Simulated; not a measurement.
## SrHfO3 (Pm-3m): Grüneisen parameters

Does SrHfO3 (Pm-3m) expand much on heating, by its phonons?

Calculated with an electronic-structure code; DFT PBEsol, scalar-relativistic, plane waves, PAW; PAW set soft_1.

**1. Starting point**

Symmetry: Pm-3m, No. 221, cubic system. The conventional cell has a = 4.106 Å, b = 4.106 Å, c = 4.106 Å, α = 90.00°, β = 90.00°, γ = 90.00°. Nearest to Sr lie 12 O at 2.90 Å. Hf has 6 O at 2.05 Å nearest. Nearest to O lie 2 Hf at 2.05 Å and 4 Sr at 2.90 Å. Farther neighbours and most contacts between anions are not listed.

**2. Response at finite wavevector**

The cell comes from relaxations at this level that are not shown. Stability and thermal properties need the whole zone. Linear response on a 4×4×4 q mesh gives force constants as far as a supercell of that size would, and the tensors from the zone-centre run are typed in so that the long-range dipole term is interpolated apart.

Contents of input.yaml:

```yaml
crystal:
  lattice:
    - [4.1062438811, 0.0, 0.0]
    - [0.0, 4.1062438811, 0.0]
    - [0.0, 0.0, 4.1062438811]
  atoms:
    - { symbol: Sr, position: [0.5, 0.5, 0.5] }
    - { symbol: Hf, position: [0.0, 0.0, 0.0] }
    - { symbol: O, position: [0.5, 0.0, 0.0] }
    - { symbol: O, position: [0.0, 0.5, 0.0] }
    - { symbol: O, position: [0.0, 0.0, 0.5] }
kpoints:
  mp_grid: { grid: [8, 8, 8] }
hamiltonian:
  xc: pbesol
  pseudopotentials: { kind: paw, paw: { folder: soft_1 }, xc_functional: pbe }
scf:
  occupations: { method: fixed }
output:
  eigenvalues: true
phonons:
  method: dfpt
  qmesh: [4, 4, 4]
  temperatures: { t_max: 1000, t_step: 50 }
  qpath:
    path:
      - [[0.0, 0.0, 0.0], [0.0, 0.5, 0.0], [0.5, 0.5, 0.0], [0.0, 0.0, 0.0], [0.5, 0.5, 0.5], [0.0, 0.5, 0.0]]
      - [[0.5, 0.5, 0.5], [0.5, 0.5, 0.0]]
    npoints: 10
  non_analytic_term:
    high_frequency_dielectric_tensor: [[4.4716, 0.0, 0.0], [0.0, 4.4716, 0.0], [0.0, 0.0, 4.4716]]
    born_effective_charges:
      - { species: Sr, tensor: [[2.5895, 0.0, 0.0], [0.0, 2.5895, 0.0], [0.0, 0.0, 2.5895]] }
      - { species: Hf, tensor: [[5.7673, 0.0, 0.0], [0.0, 5.7673, 0.0], [0.0, 0.0, 5.7673]] }
      - { species: O, tensor: [[-4.6434, 0.0, 0.0], [0.0, -1.8567, 0.0], [0.0, 0.0, -1.8567]] }
      - { species: O, tensor: [[-1.8567, 0.0, 0.0], [0.0, -4.6434, 0.0], [0.0, 0.0, -1.8567]] }
      - { species: O, tensor: [[-1.8567, 0.0, 0.0], [0.0, -1.8567, 0.0], [0.0, 0.0, -4.6434]] }
    source: "zone-centre run at this cell"
```

Run with:

```
> dft run input.yaml --threads 4 --pin off --max-ram 10240MiB --backend cpu --events-out ev --progress --plain --runs-dir out
```

Numbers of over 12 decimals in the logs are rounded to 6 here.

What it wrote:

```text
Engine: dft, aarch64-unknown-linux-gnu
Pseudopotentials: kind: paw
Pseudopotential: Sr, paw, valence charge 10, recommended cutoff 420 eV (normal), soft_1/Sr.paw
Pseudopotential: Hf, paw, valence charge 26, recommended cutoff 420 eV (normal), soft_1/Hf.paw
Pseudopotential: O, paw, valence charge 6, recommended cutoff 420 eV (normal), soft_1/O.paw
Functional definition: PBEsol
  exchange = pbesol_x
  correlation = pbesol_c
Crystal: 5 atoms, lattice volume = 69.236 Å³
Basis set: ecut = 420 eV, 1357 PW (Γ), exchange–correlation on 60×60×60 points (8 copies of the dense FFT grid, shifted against one another)
Bands: 33, of which v1, the nominal top of the filled ones, is band 27 counted from 1 (26 counted from 0)
Symmetry: 48 space group operations
k-points: 35 of 512
Non-local potential: Sr, projectors of the file, l = 0: 3, l = 1: 2, l = 2: 2
Non-local potential: Hf, projectors of the file, l = 0: 3, l = 1: 2, l = 2: 2, l = 3: 3
Non-local potential: O, projectors of the file, l = 0: 2, l = 1: 2, l = 2: 1
PAW form: soft (Blöchl's): semilocal exchange-correlation on the pseudo side does not see the compensation charge
PAW frozen core: Sr, regenerated for the run's functional, and the local potential with it (the file was generated under x = pbe(κ = 0.804, μ = 0.219515), c = pbe(β = 0.066725))
PAW frozen core: Hf, regenerated for the run's functional, and the local potential with it (the file was generated under x = pbe(κ = 0.804, μ = 0.219515), c = pbe(β = 0.066725))
PAW frozen core: O, regenerated for the run's functional, and the local potential with it (the file was generated under x = pbe(κ = 0.804, μ = 0.219515), c = pbe(β = 0.066725))
PAW one-centre angular grid: Sr, 110 points (default); XC on 64 Gauss nodes
PAW one-centre angular grid: Hf, 590 points (default); XC on 64 Gauss nodes
PAW one-centre angular grid: O, 110 points (default); XC on 64 Gauss nodes
Initial density: superposition of atomic densities (chi_scale 0.1, normalization cell, long waves kept (reshape's long-wave potential 0.00 eV rms))
Initial wavefunctions: pseudopotential atomic-orbital guess
Functional: x = pbesol(κ = 0.804, μ = 0.123457), c = pbesol(β = 0.046)
SCF iter   1: F=—  HF=-20784.020179 eV  |F-HF|=—  |Δ(HF+E_count)|=         —  Δρ=9.19e-2  dr2=4.77e0  ethr=3.10e-3  ⟨swp⟩=5.1  Hψ=4339  notcnv=0  defer=110
preconditioner: auto → Resta (q_TF=auto, 2.618 Å⁻¹)  ε∞=4.7  [insulator: Δε(μ)=2.194 eV  Ē_g=15.450 eV  n_scr=18 (ndim 8)  ℏωp=29.6 eV  f_vac=0.000  ε∞_Penn≈4.7]
SCF iter   2: F=—  HF=-20782.960507 eV  |F-HF|=—  |Δ(HF+E_count)|=    1.06e0  Δρ=3.39e-2  dr2=6.99e-1  ethr=3.10e-3  ⟨swp⟩=2.8  Hψ=2575  notcnv=0  defer=105
SCF iter   3: F=—  HF=-20782.799260 eV  |F-HF|=—  |Δ(HF+E_count)|=   1.61e-1  Δρ=1.88e-2  dr2=2.10e-1  ethr=1.29e-3  ⟨swp⟩=2.0  Hψ=1778  notcnv=0  defer=120
SCF iter   4: F=—  HF=-20782.772916 eV  |F-HF|=—  |Δ(HF+E_count)|=   2.63e-2  Δρ=6.10e-3  dr2=1.35e-2  ethr=3.88e-4  ⟨swp⟩=3.0  Hψ=2195  notcnv=0  defer=127
SCF iter   5: F=—  HF=-20782.779760 eV  |F-HF|=—  |Δ(HF+E_count)|=   6.84e-3  Δρ=2.40e-3  dr2=3.39e-3  ethr=2.51e-5  ⟨swp⟩=2.0  Hψ=1945  notcnv=0  defer=134
SCF iter   6: F=—  HF=-20782.780317 eV  |F-HF|=—  |Δ(HF+E_count)|=   5.57e-4  Δρ=4.06e-4  dr2=1.16e-4  ethr=6.28e-6  ⟨swp⟩=2.2  Hψ=2126  notcnv=0  defer=134
SCF iter   7: F=—  HF=-20782.780477 eV  |F-HF|=—  |Δ(HF+E_count)|=   1.61e-4  Δρ=1.58e-4  dr2=1.88e-5  ethr=2.14e-7  ⟨swp⟩=2.0  Hψ=2046  notcnv=0  defer=120
SCF iter   8: F=—  HF=-20782.780501 eV  |F-HF|=—  |Δ(HF+E_count)|=   2.41e-5  Δρ=5.14e-5  dr2=2.14e-6  ethr=3.48e-8  ⟨swp⟩=2.0  Hψ=1972  notcnv=0  defer=87
SCF iter   9: F=—  HF=-20782.780495 eV  |F-HF|=—  |Δ(HF+E_count)|=   6.04e-6  Δρ=1.07e-5  dr2=1.04e-7  ethr=3.95e-9  ⟨swp⟩=2.3  Hψ=1901  notcnv=0  defer=75
SCF iter  10: F=—  HF=-20782.780495 eV  |F-HF|=—  |Δ(HF+E_count)|=   3.98e-9  Δρ=1.62e-6  dr2=1.32e-9  ethr=1.93e-10  ⟨swp⟩=2.2  Hψ=1886  notcnv=0  defer=75
SCF iter  11: F=—  HF=-20782.780495 eV  |F-HF|=—  |Δ(HF+E_count)|=  6.08e-10  Δρ=3.17e-7  dr2=5.14e-11  ethr=2.44e-12  ⟨swp⟩=2.3  Hψ=2031  notcnv=0  defer=75
SCF iter  12: F=—  HF=-20782.780495 eV  |F-HF|=—  |Δ(HF+E_count)|=  1.09e-11  Δρ=1.51e-7  dr2=1.07e-11  ethr=1.00e-12  ⟨swp⟩=15.7  Hψ=8139  notcnv=0
SCF iter  13: F=-20782.780495 eV  HF=-20782.780495 eV  |F-HF|=7.28e-12  |Δ(HF+E_count)|=  7.28e-12  Δρ=1.79e-8  dr2=1.23e-13  ethr=1.00e-12  ⟨swp⟩=6.0  Hψ=5133  notcnv=0
SCF 1 converged in 13 iterations: F = -20782.780495 eV  dr2 = 1.23e-13
  greatest PAW one-centre occupation: 0.999 electrons in one spin orbital (limit 2), on the Hf atom at site 1 (counted from 0), in its partial waves of l = 0
NSCF: frozen V_eff on 35 k-points
NSCF: frozen V_eff on 125 k-points
DFPT response loops at q = (0, 0, 0) (fractional): preconditioner auto → none (the input reference at scf.mixing.eps_inf says where Resta's filter doesn't serve); β = 0.50; Broyden in place of MSR1
NSCF: frozen V_eff on 400 k-points
DFPT response loops at q = (0, 0, 0.25) (fractional): preconditioner auto → Resta (q_TF=auto, 2.618 Å⁻¹)  ε∞=4.0 (no band partly filled); β = 1.00, the filter's whole step (`scf.mixing.beta` (0.50) is not read by the response loops at its default; to damp them type it under 1.00, their step now; it binds the ground state too); Broyden in place of MSR1
NSCF: frozen V_eff on 250 k-points
DFPT response loops at q = (0, 0, -0.5) (fractional): mixed as the last ones told, above
NSCF: frozen V_eff on 640 k-points
DFPT response loops at q = (0, 0.25, 0.25) (fractional): mixed as the last ones told, above
NSCF: frozen V_eff on 400 k-points
DFPT response loops at q = (0, 0.25, -0.5) (fractional): mixed as the last ones told, above
NSCF: frozen V_eff on 250 k-points
DFPT response loops at q = (0, -0.5, -0.5) (fractional): mixed as the last ones told, above
NSCF: frozen V_eff on 1024 k-points
DFPT response loops at q = (0.25, 0.25, 0.25) (fractional): preconditioner auto → none (the input reference at scf.mixing.eps_inf says where Resta's filter doesn't serve); β = 0.50; Broyden in place of MSR1
NSCF: frozen V_eff on 640 k-points
DFPT response loops at q = (0.25, 0.25, -0.5) (fractional): preconditioner auto → Resta (q_TF=auto, 2.618 Å⁻¹)  ε∞=4.0 (no band partly filled); β = 1.00, the filter's whole step (`scf.mixing.beta` (0.50) is not read by the response loops at its default; to damp them type it under 1.00, their step now; it binds the ground state too); Broyden in place of MSR1
NSCF: frozen V_eff on 400 k-points
DFPT response loops at q = (0.25, -0.5, -0.5) (fractional): mixed as the last ones told, above
NSCF: frozen V_eff on 250 k-points
DFPT response loops at q = (-0.5, -0.5, -0.5) (fractional): preconditioner auto → none (the input reference at scf.mixing.eps_inf says where Resta's filter doesn't serve); β = 0.50; Broyden in place of MSR1
SCF converged after 13 iterations
Free energy (F): -20782.780495 eV
Harris-Foulkes:  -20782.780495 eV  (|F-HF|=7.28e-12)
Internal energy: -20782.780495 eV  (E = F + TS)
E sigma→0 (E₀):  -20782.780495 eV
Fermi energy:    10.345416 eV
--- Per-component energies (eV) ---
  E_band       = -152.080130
  E_kinetic    = 1145.115203
  E_local      = -9516.679197  (includes V_loc(G=0)·N_el)
  E_nonlocal   = 464.288178
  E_hartree    = 4341.737270
  E_xc         = -651.962753
  E_vxc        = -684.174891  (∫ρ·V_xc dr)
  E_paw        = -10692.054576  (= ΣΔE_a)
  E_vpaw       = -244.106274  (= ΣTr[D̂ρ^β])
  E_aug_tail   = 0.002306  (compensation charges beyond the density's cutoff)
  E_ewald      = -5874.718195
  E_core_change = 1.491268  (= ΣΔE_core)
  E_smearing   = -0.000000  (= −TS)
  E_closure    = 0.000000  (closes the sum)
  Σ components = -20782.780495   (vs F -20782.780495, Δ=0.00e0)
--- Band table (eV; the first three rows and the last of 35) ---
  k-point 0: bands = [... 23 lower, 9.3645, 10.1693, 10.1693, 10.1693, 14.0693, 14.0693, 14.0693, 14.9104, ... 2 higher]
  k-point 1: bands = [... 23 lower, 9.2511, 9.6540, 10.1144, 10.1144, 14.1375, 14.4587, 14.4587, 15.2575, ... 2 higher]
  k-point 2: bands = [... 23 lower, 8.8342, 9.0011, 10.0330, 10.0330, 14.3202, 15.3863, 15.3863, 15.9450, ... 2 higher]
  k-point 34: bands = [... 23 lower, 6.8131, 10.3454, 10.3454, 10.3454, 16.5501, 16.5501, 16.5501, 18.6052, ... 2 higher]
--- Phonons (Γ-DFPT): 4 representative perturbations + reference (Σ response iterations 12) ---
  ASR residual: 2.061e-5 → 0.000e0 eV/Å²; symmetrization residual: 3.334e-6 eV/Å²
  ASR residual per site (eV/Å²): 8.54e-6 1.97e-5 2.06e-5 2.06e-5 2.06e-5
  Γ frequencies (cm⁻¹): -58.73 -58.73 -58.73 0.00 0.00 0.00 120.14 120.14 120.14 179.47 179.47 179.47 587.72 587.72 587.72
--- Phonons (arbitrary-q DFPT): 10 irreducible q on the 4×4×4 mesh ---
  q = [0.0000, 0.0000, 0.0000] (star 1, of the zone-centre solve; hermiticity 3.67e-7, symmetrization 4.55e-12): -58.73 -58.73 -58.73 -0.00 0.00 0.00 120.14 120.14 120.14 179.47 179.47 179.47 587.72 587.72 587.72
  q = [0.0000, 0.0000, 0.2500] (star 6, 9 solved perturbations in 1560 linear systems a pass and spin channel, the states on 200 of 512 k-point pairs; hermiticity 1.58e-7, symmetrization 5.62e-13): -14.18 -14.18 51.58 51.58 114.11 144.65 149.15 153.06 153.06 201.87 201.87 360.90 583.86 583.86 777.68
  q = [0.0000, 0.0000, -0.5000] (star 3, 9 solved perturbations in 975 linear systems a pass and spin channel, the states on 125 of 512 k-point pairs; hermiticity 1.10e-7, symmetrization 3.57e-12): 46.19 46.19 64.77 64.77 144.50 156.88 156.88 170.92 176.89 240.46 240.46 372.11 579.66 579.66 798.27
  q = [0.0000, 0.2500, 0.2500] (star 12, 9 solved perturbations in 2460 linear systems a pass and spin channel, the states on 320 of 512 k-point pairs; hermiticity 1.59e-7, symmetrization 1.28e-13): -60.96 38.95 39.03 84.85 88.76 130.31 140.61 194.48 205.49 239.97 250.83 370.40 580.06 624.35 798.78
  q = [0.0000, 0.2500, -0.5000] (star 12, 15 solved perturbations on 200 of 512 k-point pairs; hermiticity 9.08e-8, symmetrization 2.97e-14): -85.79 43.06 55.94 61.66 96.89 134.42 171.41 200.84 241.10 259.01 286.45 379.30 575.91 631.10 818.40
  q = [0.0000, -0.5000, -0.5000] (star 3, 9 solved perturbations in 975 linear systems a pass and spin channel, the states on 125 of 512 k-point pairs; hermiticity 1.24e-7, symmetrization 2.23e-13): -163.58 -19.39 -19.39 63.98 104.61 166.96 166.96 241.82 241.82 301.89 301.89 386.79 571.82 649.82 838.46
  q = [0.2500, 0.2500, 0.2500] (star 8, 4 solved perturbations in 1376 linear systems a pass and spin channel, the states on 512 of 512 k-point pairs; hermiticity 7.02e-8, symmetrization 1.57e-12): -70.54 -39.11 -39.11 66.38 66.38 76.75 178.98 192.05 192.05 299.07 299.07 370.85 620.24 620.24 817.43
  q = [0.2500, 0.2500, -0.5000] (star 12, 9 solved perturbations in 2460 linear systems a pass and spin channel, the states on 320 of 512 k-point pairs; hermiticity 1.10e-7, symmetrization 5.81e-13): -108.29 -67.72 -17.56 57.98 59.79 80.59 182.17 186.06 238.74 314.86 327.49 375.25 616.06 632.69 835.22
  q = [0.2500, -0.5000, -0.5000] (star 6, 9 solved perturbations in 1560 linear systems a pass and spin channel, the states on 200 of 512 k-point pairs; hermiticity 1.38e-7, symmetrization 2.68e-13): -169.75 -93.24 -93.24 67.44 67.80 67.80 177.61 236.13 236.13 342.54 342.54 376.41 618.57 645.18 852.04
  q = [-0.5000, -0.5000, -0.5000] (star 1, 4 solved perturbations in 350 linear systems a pass and spin channel, the states on 125 of 512 k-point pairs; hermiticity 1.31e-7, symmetrization 4.01e-12): -175.84 -175.84 -175.84 68.29 68.29 68.29 230.33 230.33 230.33 365.51 365.51 365.51 640.48 640.48 866.08
  sum rule: each row above includes the acoustic sum rule's correction from the zone centre's row sums; it moved no ω² by more than (0.59 cm⁻¹)²
  mesh force constants: q→R imaginary residual 1.28e-18; ASR residual 2.061e-5 → 0.000e0 eV/Å²; symmetrization residual 3.908e-14 eV/Å²
  interpolated dispersion: 63 rows × 15 modes
  density of states and harmonic sums: on the 16×16×16 q-mesh, interpolated from the force constants of a 4×4×4 supercell (with the dipole–dipole term of supplied tensors)
  largest difference from the sums on the solved wave vectors: F 1.00e-1 eV, S 1.35e-4 and C_V 3.45e-5 eV/K
  zero-point energy: 0.239812 eV/cell   skipped modes (ω ≤ 0): 292, of them read as no rigid motion or as one in doubt: 289 (1.660e0 modes/cell left out, lowest -175.84 cm⁻¹)   left out of the sums: 1.11e-1 of the cell's modes: C_V's classical limit lies that fraction below 3 k_B per atom; for a crystal, a wire or a layer, F and S can be off by more, and a phonons.interpolated_qmesh denser along its periods is the remedy for the sampling
```

Wall time 17 min (4 threads of Arm Neoverse V1, shared host); peak memory 2.8 GiB; 67 min of CPU time.

Numbers from this step:

```yaml
gap_on_the_k_mesh: 3.724 eV
volume_per_atom: 13.85 Å³
sum_rule_residual_before_enforcement: 2.06e-5 eV/Å²
lowest_frequency_on_the_path: -175.8 cm⁻¹
point_group: m-3m
highest_frequency_on_the_path_or_at_a_solved_wavevector: 866.1 cm⁻¹
highest_optical_mode_at_the_zone_centre_no_lo_to_term: 587.7 cm⁻¹
lowest_optical_zone_centre_mode: -58.73 cm⁻¹
lowest_mode_on_the_q_mesh_acoustic_modes_at_gamma_apart: -175.8 cm⁻¹
```

Frequencies (cm⁻¹) solved at each irreducible wavevector; negative means imaginary. Frequencies by wavevector, by row:

```csv
q in reciprocal lattice units,star,mode 1,mode 2,mode 3,mode 4,mode 13,mode 14,mode 15
0 0 0,1,-58.7,-58.7,-58.7,0,587.7,587.7,587.7
0 0 0.25,6,-14.2,-14.2,51.6,51.6,583.9,583.9,777.7
0 0 -0.5,3,46.2,46.2,64.8,64.8,579.7,579.7,798.3
0 0.25 0.25,12,-61,39,39,84.8,580.1,624.4,798.8
0 0.25 -0.5,12,-85.8,43.1,55.9,61.7,575.9,631.1,818.4
0 -0.5 -0.5,3,-163.6,-19.4,-19.4,64,571.8,649.8,838.5
0.25 0.25 0.25,8,-70.5,-39.1,-39.1,66.4,620.2,620.2,817.4
0.25 0.25 -0.5,12,-108.3,-67.7,-17.6,58,616.1,632.7,835.2
0.25 -0.5 -0.5,6,-169.8,-93.2,-93.2,67.4,618.6,645.2,852
-0.5 -0.5 -0.5,1,-175.8,-175.8,-175.8,68.3,640.5,640.5,866.1
```

Symmetry leaves 10 wavevectors to solve. The lowest mode among them, the acoustic zeros apart, lies at q = (-0.5, -0.5, -0.5) and is imaginary, 175.8i cm⁻¹, so the energy falls along it.

**3. Relaxing at another volume, volume ratio 0.97**

The volume is scaled by 0.97 and held; symmetry leaves nothing to relax, so this is a single point. The modes can then be followed against volume.

input.yaml, the sections that differ from step 2:

```yaml
crystal:
  lattice:
    - [4.0647638342, 0.0, 0.0]
    - [0.0, 4.0647638342, 0.0]
    - [0.0, 0.0, 4.0647638342]
  atoms:
    - { symbol: Sr, position: [0.5, 0.5, 0.5] }
    - { symbol: Hf, position: [0.0, 0.0, 0.0] }
    - { symbol: O, position: [0.5, 0.0, 0.0] }
    - { symbol: O, position: [0.0, 0.5, 0.0] }
    - { symbol: O, position: [0.0, 0.0, 0.5] }
output:
  forces: true
  stress: true
  eigenvalues: true
  write_density: true
  write_potential: true
  elf: true
  volumetric_format: npy
# kpoints, hamiltonian, scf: as in step 2
# phonons: removed
```

What it wrote:

```text
[...]
Crystal: 5 atoms, lattice volume = 67.159 Å³
Basis set: ecut = 420 eV, 1357 PW (Γ), exchange–correlation on 60×60×60 points (8 copies of the dense FFT grid, shifted against one another)
Bands: 33, of which v1, the nominal top of the filled ones, is band 27 counted from 1 (26 counted from 0)
Symmetry: 48 space group operations
[...]
k-points: 35 of 512
[...]
k-point 0: bands = [... 23 lower, 9.7565, 10.6582, 10.6582, 10.6582, 14.5503, 14.5503, 14.5503, 15.5672, ... 2 higher]
  k-point 1: bands = [... 23 lower, 9.6366, 10.1176, 10.6040, 10.6040, 14.6220, 14.9579, 14.9579, 15.9087, ... 2 higher]
  k-point 2: bands = [... 23 lower, 9.2102, 9.3732, 10.5231, 10.5231, 14.8149, 15.9283, 15.9283, 16.5044, ... 2 higher]
  k-point 34: bands = [... 23 lower, 7.1518, 10.7759, 10.7759, 10.7759, 17.0928, 17.0928, 17.0928, 19.3176, ... 2 higher]
[key lines of the parts left out:]
SCF converged after 9 iterations
Free energy (F): -20782.745300 eV
Fermi energy:    10.775884 eV
P = ⅓ Tr σ = 5.5576 GPa (55.576 kbar)
```

Elapsed: 2.1 s, on 4 threads; peak memory 0.41 GiB; 7.5 s of CPU time.

This step gave:

| Property | Result |
| --- | --- |
| pressure | 5.558 GPa |
| gap on the k-mesh | 3.774 eV |
| volume per atom | 13.43 Å³ |
| direct gap on mesh | 3.892 eV |

Electrostatic potential energy in the ac plane at fractional y = 0.000, with atoms of Hf and O within 0.2 Å of it. With pseudopotentials it is smooth inside the atoms' cores, unlike the true potential.

Ten even steps from '_' (-30 eV) to '@' (16 eV), each cell a mean:
```
==::::++##==____..++##==::--
::::--**%%##----++%%%%++::::
====**%%@@@@@@@@@@@@@@##++==
####%%@@@@@@@@@@@@@@@@@@%%##
==**@@@@@@@@@@@@@@@@@@@@%%++
__::##@@@@@@@@@@@@@@@@@@++..
____++@@@@@@@@@@@@@@@@@@--__
__..**@@@@@@@@@@@@@@@@@@--__
--++%%@@@@@@@@@@@@@@@@@@##==
##%%%%@@@@@@@@@@@@@@@@@@%%##
++++##%%@@@@@@@@@@@@@@%%**++
::::++##%%%%**++##@@%%**--::
--::::++%%++..__::**##==::::
++--::++##--______==##==::==
```
Columns run along a (4.1 Å; values clipped at the 3rd and 97th percentile), rows up along c (4.1 Å). Atoms in or near the plane, at fractional coordinates: Hf at (0.00, 0.00), O at (0.50, 0.00), O at (0.00, 0.50).

ELF in the ac plane at fractional y = 0.000, with atoms of Hf and O within 0.2 Å of it. It is the smooth field of the valence electrons, not physical close to the nuclei.

Values, 14 rows by 14 columns, each cell a mean:
```
0.85 0.84 0.66 0.27 0.49 0.80 0.66 0.55 0.75 0.77 0.29 0.37 0.78 0.85
0.82 0.76 0.48 0.18 0.41 0.76 0.80 0.78 0.81 0.71 0.23 0.23 0.62 0.78
0.42 0.34 0.16 0.08 0.24 0.54 0.71 0.74 0.67 0.47 0.13 0.09 0.23 0.37
0.31 0.28 0.19 0.11 0.11 0.24 0.44 0.49 0.37 0.20 0.09 0.13 0.23 0.29
0.78 0.77 0.64 0.39 0.12 0.07 0.11 0.13 0.09 0.07 0.20 0.47 0.71 0.77
0.69 0.78 0.78 0.61 0.23 0.07 0.03 0.03 0.04 0.09 0.37 0.67 0.81 0.75
0.34 0.63 0.80 0.69 0.33 0.09 0.02 0.02 0.03 0.13 0.49 0.74 0.78 0.55
0.53 0.71 0.80 0.66 0.28 0.08 0.02 0.02 0.03 0.11 0.44 0.71 0.80 0.66
0.80 0.79 0.70 0.46 0.14 0.07 0.08 0.09 0.07 0.07 0.24 0.54 0.76 0.80
0.51 0.47 0.35 0.20 0.09 0.14 0.28 0.33 0.23 0.12 0.11 0.24 0.41 0.49
0.31 0.25 0.13 0.08 0.20 0.46 0.66 0.69 0.61 0.39 0.11 0.08 0.18 0.27
0.71 0.63 0.34 0.13 0.35 0.70 0.80 0.80 0.78 0.64 0.19 0.16 0.48 0.66
0.85 0.84 0.63 0.25 0.47 0.79 0.71 0.63 0.78 0.77 0.28 0.34 0.76 0.84
0.85 0.85 0.71 0.31 0.51 0.80 0.53 0.34 0.69 0.78 0.31 0.42 0.82 0.85
```
Columns run along a (4.1 Å), rows up along c (4.1 Å). Atoms in or near the plane, at fractional coordinates: Hf at (0.00, 0.00), O at (0.50, 0.00), O at (0.00, 0.50).

Valence density in the ac plane at fractional y = 0.000, with atoms of Hf and O within 0.2 Å of it. It is the smooth field of the valence electrons, not physical close to the nuclei.

Values in e/Å³, 14 rows by 14 columns, each cell a mean:
```
35 20  4  1  1  2  5  6  4  2  1  1  8 25
11  7  2  1  1  1  2  3  2  1  0  1  3  8
 2  1  0  0  0  0  1  1  0  0  0  0  1  1
 1  1  0  0  0  0  0  0  0  0  0  0  0  1
 2  1  1  0  0  0  0  0  0  0  0  0  1  2
 5  3  1  0  0  0  0  0  0  0  0  0  2  4
 8  5  2  0  0  0  0  0  0  0  0  1  3  6
 7  4  1  0  0  0  0  0  0  0  0  1  2  5
 3  2  1  0  0  0  0  0  0  0  0  0  1  2
 1  1  0  0  0  0  0  0  0  0  0  0  1  1
 1  1  0  0  0  0  0  0  0  0  0  0  1  1
 5  3  1  0  0  1  1  2  1  1  0  0  2  4
28 16  3  1  1  2  4  5  3  1  1  1  7 20
51 28  5  1  1  3  7  8  5  2  1  2 11 35
```
Columns run along a (4.1 Å), rows up along c (4.1 Å). Atoms in or near the plane, at fractional coordinates: Hf at (0.00, 0.00), O at (0.50, 0.00), O at (0.00, 0.50).

(Continued in part 2 of 2.)

[Logs are printed without paths, hosts, clocks, repeated set-up lines and the standing remarks that a program may print on its own settings, such as how far it seeks lower states.]

[Hosts, paths, dates, database ids (printed as entryN), source tags and the programs' standing remarks are cut or masked in the printed files.]
